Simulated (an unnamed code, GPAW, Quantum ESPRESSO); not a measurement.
# Simulated XPS, UPS and emission spectra of Cs2CdCl4, part 4 of 4

Aim: the valence spectrum of Cs2CdCl4 from He I to hard X-rays, and which orbitals make each feature.

unnamed code, Quantum ESPRESSO 7.5 and GPAW 26.7.0; DFT, PBE, plane-wave PAW, default files, scalar-relativistic (the session's first sound run).

So far. Step 5 (With LDA): At this level the gap is 3.08 eV on the path. Step 6 (Quantum ESPRESSO: self-consistent run): At this level the gap is 3.35 eV on the k-mesh of the self-consistent run, which can miss the band edges.

## Step 8: Quantum ESPRESSO: bands

Level of this step: DFT, PBE, plane waves, ultrasoft GBRV pseudopotentials, scalar-relativistic (Quantum ESPRESSO).

The main run's cell is run in Quantum ESPRESSO, with other potentials, to see which digits hang on the program.

bands.in reads:

```
&control
  calculation = 'bands'
  prefix = 'pes'
  outdir = './tmp'
  pseudo_dir = './pp'
  verbosity = 'high'
/
&system
  ibrav = 0
  nat = 7
  ntyp = 3
  ecutwfc = 40.0
  ecutrho = 200.0
  occupations = 'smearing'
  nbnd = 47
  smearing = 'fd'
  degauss = 0.00147
/
&electrons
  conv_thr = 4.2e-08
  mixing_beta = 0.5
  electron_maxstep = 120
  diago_full_acc = .true.
/
ATOMIC_SPECIES
Cs 132.9055 cs_pbe_v1.uspp.F.UPF
Cd 112.4140 cd_pbe_v1.uspp.F.UPF
Cl 35.4500 cl_pbe_v1.4.uspp.F.UPF
CELL_PARAMETERS angstrom
 -2.630000000 2.630000000 8.440000000
 2.630000000 -2.630000000 8.440000000
 2.630000000 2.630000000 -8.440000000
ATOMIC_POSITIONS crystal
Cs 0.643000000 0.643000000 0.000000000
Cs 0.357000000 0.357000000 0.000000000
Cd 0.000000000 0.000000000 0.000000000
Cl 0.000000000 0.500000000 0.500000000
Cl 0.500000000 0.000000000 0.500000000
Cl 0.851000000 0.851000000 0.000000000
Cl 0.149000000 0.149000000 0.000000000
K_POINTS crystal
94
 0.00000000 0.00000000 0.00000000 1
 0.00000000 0.00000000 0.05000000 1
 0.00000000 0.00000000 0.10000000 1
 0.00000000 0.00000000 0.15000000 1
 0.00000000 0.00000000 0.20000000 1
 0.00000000 0.00000000 0.25000000 1
 ! [... 86 more points ...]
 0.50000000 0.50000000 -0.45485510 1
 0.50000000 0.50000000 -0.50000000 1
```

Run with:

```sh
$ OMP_NUM_THREADS=1 mpirun -n 4 pw.x -nk 4 -in bands.in > bands.out
```

Numbers of over 12 decimals in the logs are rounded to 6 here.

The program printed:

```text
[banner, memory and clock lines left out]
Program PWSCF v.7.5 starts

          URL

     Atomic positions and unit cell read from directory:
     ./tmp/pes.save/

     Message from routine setup:
     using ibrav=0 with symmetry is DISCOURAGED, use correct ibrav instead

     G-vector sticks info

     bravais-lattice index     =            0
     lattice parameter (alat)  =      17.4293  a.u.
     unit-cell volume          =    1575.8343 (a.u.)^3
     number of atoms/cell      =            7
     number of atomic types    =            3
     number of electrons       =        58.00
     number of Kohn-Sham states=           47
     kinetic-energy cutoff     =      40.0000  Ry
     charge density cutoff     =     200.0000  Ry
     Exchange-correlation=  SLA  PW   PBX  PBC
                           (   1   4   3   4   0   0   0)

     celldm(1)=  17.429320  celldm(2)=   0.000000  celldm(3)=   0.000000
     celldm(4)=   0.000000  celldm(5)=   0.000000  celldm(6)=   0.000000

     crystal axes: (cart. coord. in units of alat)
               a(1) = (  -0.285151   0.285151   0.915084 )
               a(2) = (   0.285151  -0.285151   0.915084 )
               a(3) = (   0.285151   0.285151  -0.915084 )

     reciprocal axes: (cart. coord. in units 2 pi/alat)
               b(1) = (  0.000000  1.753460  0.546398 )
               b(2) = (  1.753460  0.000000  0.546398 )
               b(3) = (  1.753460  1.753460  0.000000 )

     PseudoPot. # 1 for Cs read from file:
     ./pp/cs_pbe_v1.uspp.F.UPF
     Pseudo is Ultrasoft + core correction, Zval =  9.0
     Generated by new atomic code, or converted to UPF format
     Using radial grid of  905 points,  6 beta functions with:
                l(1) =   0
                l(2) =   0
                l(3) =   1
[...]
Q(r) pseudized with  6 coefficients,  rinner =    1.500   1.500   1.500
                                                       1.500   1.500

     PseudoPot. # 2 for Cd read from file:
     ./pp/cd_pbe_v1.uspp.F.UPF
     Pseudo is Ultrasoft + core correction, Zval = 12.0
     Generated by new atomic code, or converted to UPF format
     Using radial grid of  889 points,  6 beta functions with:
[...]
Q(r) pseudized with  6 coefficients,  rinner =    1.000   1.000   1.000
                                                       1.000   1.000

     PseudoPot. # 3 for Cl read from file:
     ./pp/cl_pbe_v1.4.uspp.F.UPF
     Pseudo is Ultrasoft + core correction, Zval =  7.0
     Generated by new atomic code, or converted to UPF format
     Using radial grid of  909 points,  6 beta functions with:
[...]
l(5) =   2
                l(6) =   2
     Q(r) pseudized with  8 coefficients,  rinner =    1.300   1.300   1.300
                                                       1.300   1.300

[...]
cryst.   s(15) = (    -1         -1         -1      )
[...]
cart.    s(15) = (  0.0000000 -1.0000000  0.0000000 )
[...]
isym = 16     inv.  90 deg rotation - cart. axis [0,0,1]

 cryst.   s(16) = (     0          0          1      )
[...]
cart.    s(16) = ( -0.0000000  1.0000000  0.0000000 )
                  ( -1.0000000  0.0000000 -0.0000000 )
                  (  0.0000000 -0.0000000 -1.0000000 )

   Cartesian axes

     site n.     atom                  positions (alat units)
         1        Cs     tau(   1) = (   0.0000000   0.0000000   1.1767978  )
         2        Cs     tau(   2) = (   0.0000000   0.0000000   0.6533698  )
         3        Cd     tau(   3) = (   0.0000000   0.0000000   0.0000000  )
         4        Cl     tau(   4) = (   0.2851505   0.0000000   0.0000000  )
         5        Cl     tau(   5) = (   0.0000000   0.2851505   0.0000000  )
         6        Cl     tau(   6) = (  -0.0000000  -0.0000000   1.5574726  )
[...]
Crystallographic axes

     site n.     atom                  positions (cryst. coord.)
         1        Cs     tau(   1) = (  0.6430000  0.6430000  0.0000000  )
         2        Cs     tau(   2) = (  0.3570000  0.3570000  0.0000000  )
         3        Cd     tau(   3) = (  0.0000000  0.0000000  0.0000000  )
[...]
6        Cl     tau(   6) = (  0.8510000  0.8510000 -0.0000000  )
         7        Cl     tau(   7) = (  0.1490000  0.1490000  0.0000000  )

     number of k points=    94  Fermi-Dirac smearing, width (Ry)=  0.0015
                       cart. coord. in units 2pi/alat
        k(    1) = (   0.0000000   0.0000000   0.0000000), wk =   0.0212766
        k(    2) = (   0.0876730   0.0876730   0.0000000), wk =   0.0212766
        k(    3) = (   0.1753460   0.1753460   0.0000000), wk =   0.0212766
[...]
cryst. coord.
[...]
k(   93) = (   0.5000000   0.5000000  -0.4548551), wk =   0.0212766
        k(   94) = (   0.5000000   0.5000000  -0.5000000), wk =   0.0212766

     Dense  grid:    75351 G-vectors     FFT dimensions: (  80,  80,  80)

     Smooth grid:    53809 G-vectors     FFT dimensions: (  72,  72,  72)

     Check: negative core charge=   -0.000001

     The potential is recalculated from file :
     ./tmp/pes.save/charge-density

     negative rho (up, down):  7.840E-02 0.000E+00
     Starting wfcs are   51 randomized atomic wfcs

     Band Structure Calculation
     Davidson diagonalization with overlap

     Computing kpt #:     1  of    24 on this pool
```

The run was cut off at its time limit.

## Step 9: The same cell in GPAW

This step: DFT, PBE, PAW datasets of GPAW, plane waves, scalar-relativistic (GPAW 26.7.0).

GPAW, with its own PAW datasets and plane waves, is a further check on the main run's cell.

run.py reads:

```python
import json
import numpy as np
from ase import Atoms
from ase.parallel import paropen
from gpaw import GPAW, PW, FermiDirac, Mixer, MixerDif, setup_paths

atoms = Atoms(['Cs', 'Cs', 'Cd', 'Cl', 'Cl', 'Cl', 'Cl'],
              cell=[[-2.63, 2.63, 8.44], [2.63, -2.63, 8.44], [2.63, 2.63, -8.44]],
              scaled_positions=[[0.643, 0.643, 0.0], [0.357, 0.357, 0.0], [0.0, 0.0, 0.0], [0.0, 0.5, 0.5], [0.5, 0.0, 0.5], [0.851, 0.851, 0.0], [0.149, 0.149, 0.0]],
              pbc=(True, True, True))
params = dict(mode=PW(420),
              xc='PBE',
              kpts={'size': (6, 6, 6), 'gamma': True},
              occupations=FermiDirac(0.02),
              nbands=-18,
              maxiter=200,
              txt='gs.txt')
atoms.calc = calc = GPAW(**params)
atoms.get_potential_energy()
ef = calc.get_fermi_level()
nk, ns = len(calc.get_ibz_k_points()), calc.get_number_of_spins()
out = dict(free=atoms.get_potential_energy(force_consistent=True), ef=ef, nel=calc.get_number_of_electrons(), cell=atoms.cell[:], frac=atoms.get_scaled_positions(wrap=False),
           eig=[[calc.get_eigenvalues(k, s) for k in range(nk)] for s in range(ns)], forces=atoms.get_forces(apply_constraint=False))
dense = calc.fixed_density(kpts={'size': (10, 10, 10), 'gamma': True}, txt='dos.txt')
out['eig_dense'] = [[dense.get_eigenvalues(k, s) for k in range(len(dense.get_ibz_k_points()))] for s in range(ns)]
dos = dense.dos(shift_fermi_level=False)
e = ef + np.arange(-30, 12, 0.05)
out['e'], out['dos'] = e - ef, dos.raw_dos(e, width=0.1)
kpts = [[0.0, 0.0, 0.0], [0.0, 0.0, 0.05], [0.0, 0.0, 0.1], [0.0, 0.0, 0.15], ..., [0.5, 0.5, -0.5]]  # list cut here
bands = calc.fixed_density(kpts=kpts, symmetry='off', txt='bands.txt', convergence={'bands': -4})
out['band_e'] = [[bands.get_eigenvalues(k, s) for k in range(len(kpts))] for s in range(ns)]
with paropen('out.json', 'w') as f:
    json.dump(out, f, default=lambda a: a.tolist())
```

Run with:

```sh
$ OMP_NUM_THREADS=1 mpirun -n 4 gpaw python run.py > run.log
```

The program printed:

```text
__  _  _
 | _ |_)|_||  |
 |__||  | ||/\| - 26.7.0

units:  Angstrom and eV
cores:  4
OpenMP: True

Versions:

Paths:

Git-hashes:

OMP_NUM_THREADS: 1

Environment variables:
  GPAW_CPUPY:          False
  GPAW_DEBUG:          False
  GPAW_MPI_BACKEND:    cgpaw
  GPAW_MPI_OPTIONS:    None
  GPAW_NO_C_EXTENSION: False
  GPAW_NO_GPU_MPI:     False
  GPAW_TRACE:          False
  GPAW_USE_GPUS:       False

Input parameters:
  mode=PW(ecut=420.0),
  kpts=MonkhorstPack(size=(6, 6, 6), gamma=True),
  maxiter=200,
  nbands=-18,
  occupations=Occupations(name='fermi-dirac', width=0.02, fixmagmom=False),
  xc=XC(name='PBE')

Diagonalizing LCAO Hamiltonian
Converting LCAO to pw mode

       Cl

       Cs

       Cs

       Cl

         Cl
       Cd    Cl

Atoms  # Å, Bohr magnetons
|   | symbol |         x |         y |         z |    initial magnetic moments |
|---|--------|-----------|-----------|-----------|-----------------------------|
| 0 |     Cs | -0.000000 |  0.000000 | 10.853840 | ( 0.0000,  0.0000,  0.0000) |
| 1 |     Cs |  0.000000 | -0.000000 |  6.026160 | ( 0.0000,  0.0000,  0.0000) |
| 2 |     Cd |  0.000000 |  0.000000 |  0.000000 | ( 0.0000,  0.0000,  0.0000) |
| 3 |     Cl |  2.630000 |  0.000000 |  0.000000 | ( 0.0000,  0.0000,  0.0000) |
| 4 |     Cl |  0.000000 |  2.630000 |  0.000000 | ( 0.0000,  0.0000,  0.0000) |
| 5 |     Cl | -0.000000 |  0.000000 | 14.364880 | ( 0.0000,  0.0000,  0.0000) |
| 6 |     Cl |  0.000000 | -0.000000 |  2.515120 | ( 0.0000,  0.0000,  0.0000) |

Unit cell  # Å
| periodic |         x |         y |         z |  lengths |     angles |
|----------|-----------|-----------|-----------|----------|------------|
|      yes | -2.630000 |  2.630000 |  8.440000 | 9.223199 | 146.864308 |
|      yes |  2.630000 | -2.630000 |  8.440000 | 9.223199 | 146.864308 |
|      yes |  2.630000 |  2.630000 | -8.440000 | 9.223199 |  47.564739 |

Number of symmetries: 16
Symmetry operations  # r_c * U_cc + t_c -> r_c
|    | kind |            matrix            |
|----|------|------------------------------|
|  0 |  σ   |  1, 1, 1,  0, 0,-1,  0,-1, 0 |
|  1 |  C4  |  1, 1, 1,  0, 0,-1, -1, 0, 0 |
|  2 |  E   |  1, 0, 0,  0, 1, 0,  0, 0, 1 |
|  3 |  σ   |  1, 0, 0,  0, 1, 0, -1,-1,-1 |
|  4 |  σ   |  0, 1, 0,  1, 0, 0,  0, 0, 1 |
|  5 |  C2  |  0, 1, 0,  1, 0, 0, -1,-1,-1 |
|  6 |  C2  |  0, 0, 1, -1,-1,-1,  1, 0, 0 |
|  7 |  S4  |  0, 0, 1, -1,-1,-1,  0, 1, 0 |
|  8 |  C4  |  0, 0,-1,  1, 1, 1,  0,-1, 0 |
|  9 |  σ   |  0, 0,-1,  1, 1, 1, -1, 0, 0 |
| 10 |  σ   |  0,-1, 0, -1, 0, 0,  1, 1, 1 |
| 11 |  C2  |  0,-1, 0, -1, 0, 0,  0, 0,-1 |
| 12 |  C2  | -1, 0, 0,  0,-1, 0,  1, 1, 1 |
| 13 |  i   | -1, 0, 0,  0,-1, 0,  0, 0,-1 |
| 14 |  S4  | -1,-1,-1,  0, 0, 1,  1, 0, 0 |
[...]
|    s |        |       6.523 |    0.794 |
    |    p |        |      18.617 |    0.794 |
    |    d |        |       0.000 |    0.794 |

    Using partial waves for Cl as LCAO basis

Reference energy: -625993.068891  # eV

eigensolver:
  PPCG
  Converge bands: occupied
  niter=2

density mixing:
  MSR1-Mixer
  Pratt-step length: 0.05
  Maximum mixing coefficient: 0.75
  Old densities: 10
  SVD Regularization: 0.005
  Good broyden scale: 1.0
  Trust region scale: 1.0
  Backstep threshold: 4.0
  History deletion threshold: 6.0
  Fourier metric: weight=20.0, sigma=0.015

occupation numbers:
  Fermi-Dirac:
    width: 0.0200  # eV

poisson solver:
  ecut: 3360.0  # eV

xc functional:
  name: PBE with 2 nearest neighbor stencil

convergence criteria:
- Maximum [total energy] change in last 3 cyles: 0.0005 eV / valence electron
- Maximum integral of absolute [dens]ity change: 0.0001 electrons / valence electron
- Maximum integral of absolute [eigenst]ate change: 4e-08 eV^2 / valence electron
maximum number of iterations: 200

SCF iterations
|iter     |      energy | eigst |  dens |
|---------|-------------|-------|-------|
|iter:   1|  -22.225698 | -0.30 |       |
|iter:   2|  -22.082219 | -1.86 | -1.22 |
|iter:   3|  -21.180464 | -1.37 | -1.27 |
|iter:   4|  -21.109485 | -2.74 | -1.65 |
|iter:   5|  -21.109194 | -3.69 | -1.96 |
|iter:   6|  -21.109891c| -4.63 | -2.45 |
|iter:   7|  -21.110135c| -5.30 | -2.90 |
|iter:   8|  -21.110160c| -6.42 | -3.50 |
|iter:   9|  -21.110162c| -7.48c| -4.04c|

Converged in 9 steps
Energy contributions relative to reference atoms: (reference = -625993.068891)

Energy contributions:
  Kinetic:          44.685981
  Coulomb:         -40.197091
  Zero:             -0.069699
  External:          0.000000
  Xc:              -25.529353
  Entropy:           0.000000
  Spinorbit:         0.000000
  ----------------------------
  Free energy:     -21.110162
  Extrapolated:    -21.110162

dipole moment: (-57.841980, -57.841980, 67.449012)  # |e|*Ang

Fermi level: 3.734
Eigenvalues  # (at kpt = [0.000, 0.000, 0.000])
| band index |      eig [eV] | occ [0-2] |
|------------|---------------|-----------|
|          0 |       -17.671 |     2.000 |
|        ... |               |           |
|         21 |         0.593 |     2.000 |
|         22 |         0.729 |     2.000 |
[...]
|         36 |         8.712 |     0.000 |
|        ... |               |           |
|         46 |        12.888 |     0.000 |

Gap: 3.361 eV
Transition (v -> c):
  (s=0, k=26, n=28, [0.50, 0.50, 0.00]) -> (s=0, k=0, n=29, [0.00, 0.00, 0.00])
Direct/indirect transitions are different
Direct gap: 3.973 eV
Transition at: (s=0, k=0, n=28, [0.00, 0.00, 0.00])

Forces  # eV/Ang
|        x |        y |        z |
|----------|----------|----------|
| -0.00000 |  0.00000 | -0.02705 |  # Cs   0
| -0.00000 | -0.00000 |  0.02705 |  # Cs   1
|  0.00000 |  0.00000 | -0.00000 |  # Cd   2
|  0.00000 |  0.00000 |  0.00000 |  # Cl   3
|  0.00000 | -0.00000 |  0.00000 |  # Cl   4
| -0.00000 |  0.00000 | -0.59398 |  # Cl   5
|  0.00000 | -0.00000 |  0.59398 |  # Cl   6

```

The run was cut off at its time limit.

## Step 10: What came out

| Item | Value |
| --- | --- |
| least gap on the mesh and the path | 3.39 eV |
| strongest listed peak within 13 eV of the zero, at 1486.7 eV | 6.2 eV binding, mostly Cd 4d |
| strongest listed peak within 13 eV of the zero, at 21.2 eV | 6.2 eV binding, mostly Cs 5p |
| Cd 4d centre of the filled part | -6.18 eV (10.0 states an atom) |
| PBE (91 s on 4 threads) | gap 3.39 eV, highest Al Kα peak within 13 eV at 6.2 eV (Cd 4d) |
| PBEsol (77 s on 4 threads) | gap 3.26 eV, highest Al Kα peak within 13 eV at 6.2 eV (Cd 4d) |
| LDA (80 s on 4 threads) | gap 3.08 eV, highest Al Kα peak within 13 eV at 6.4 eV (Cd 4d) |

Cs2CdCl4 is an insulator or semiconductor at the base level (gap 3.39 eV), and its valence spectrum changes with photon energy as the shells' cross sections do. At 21.2 eV the valence spectrum has its highest listed peaks within 10.8 eV at 0.6 eV (Cl 3p), 0.9 eV (Cl 3p) and 6.2 eV (Cs 5p). At 1486.7 eV the valence spectrum has its highest listed peak within 13 eV at 6.2 eV (Cd 4d). The shell named is the one with most of the intensity, cross sections included, not always the one with most states there. In the main run, from 1486.7 eV towards hard X-rays the Cs 5s share grows by 20 points, as its cross section falls more slowly with photon energy than those of the shells it gains on. With PBEsol, the gap on the path moves from 3.39 to 3.26 eV. With LDA, the gap on the path moves from 3.39 to 3.08 eV. At 21.2 eV the area is led by Cl 3p (54 %), at 9251.7 eV by Cs 5p (38 %). Kohn–Sham levels aren't quasiparticle energies, so peak positions are approximate. Semilocal functionals underbind filled localised shells, so the Cd 4d peak should lie deeper in a measurement, and spin–orbit coupling splits d and f lines of heavy atoms. Each run has its own recipe for the spectra (widths, photon energies, in some runs the light), so peak heights and places can differ between runs for that reason too. Semilocal Kohn–Sham gaps are too small as a rule. Spin–orbit coupling is left out, which matters for the heavy atoms here.

[Logs are printed without paths, hosts, clocks, repeated set-up lines and the standing remarks that a program may print on its own settings, such as how far it seeks lower states.]

[Hosts, paths, dates, database ids (printed as entryN), source tags and the programs' standing remarks are cut or masked in the printed files.]

[Maps of the electrostatic potential energy from the unnamed code leave out the sawtooth potential of an applied field or a dipole correction, so their vacuum need not be flat; work functions include it.]

[Peak lists hold at most the 14 tallest peaks of each spectrum; further lines can be left out.]
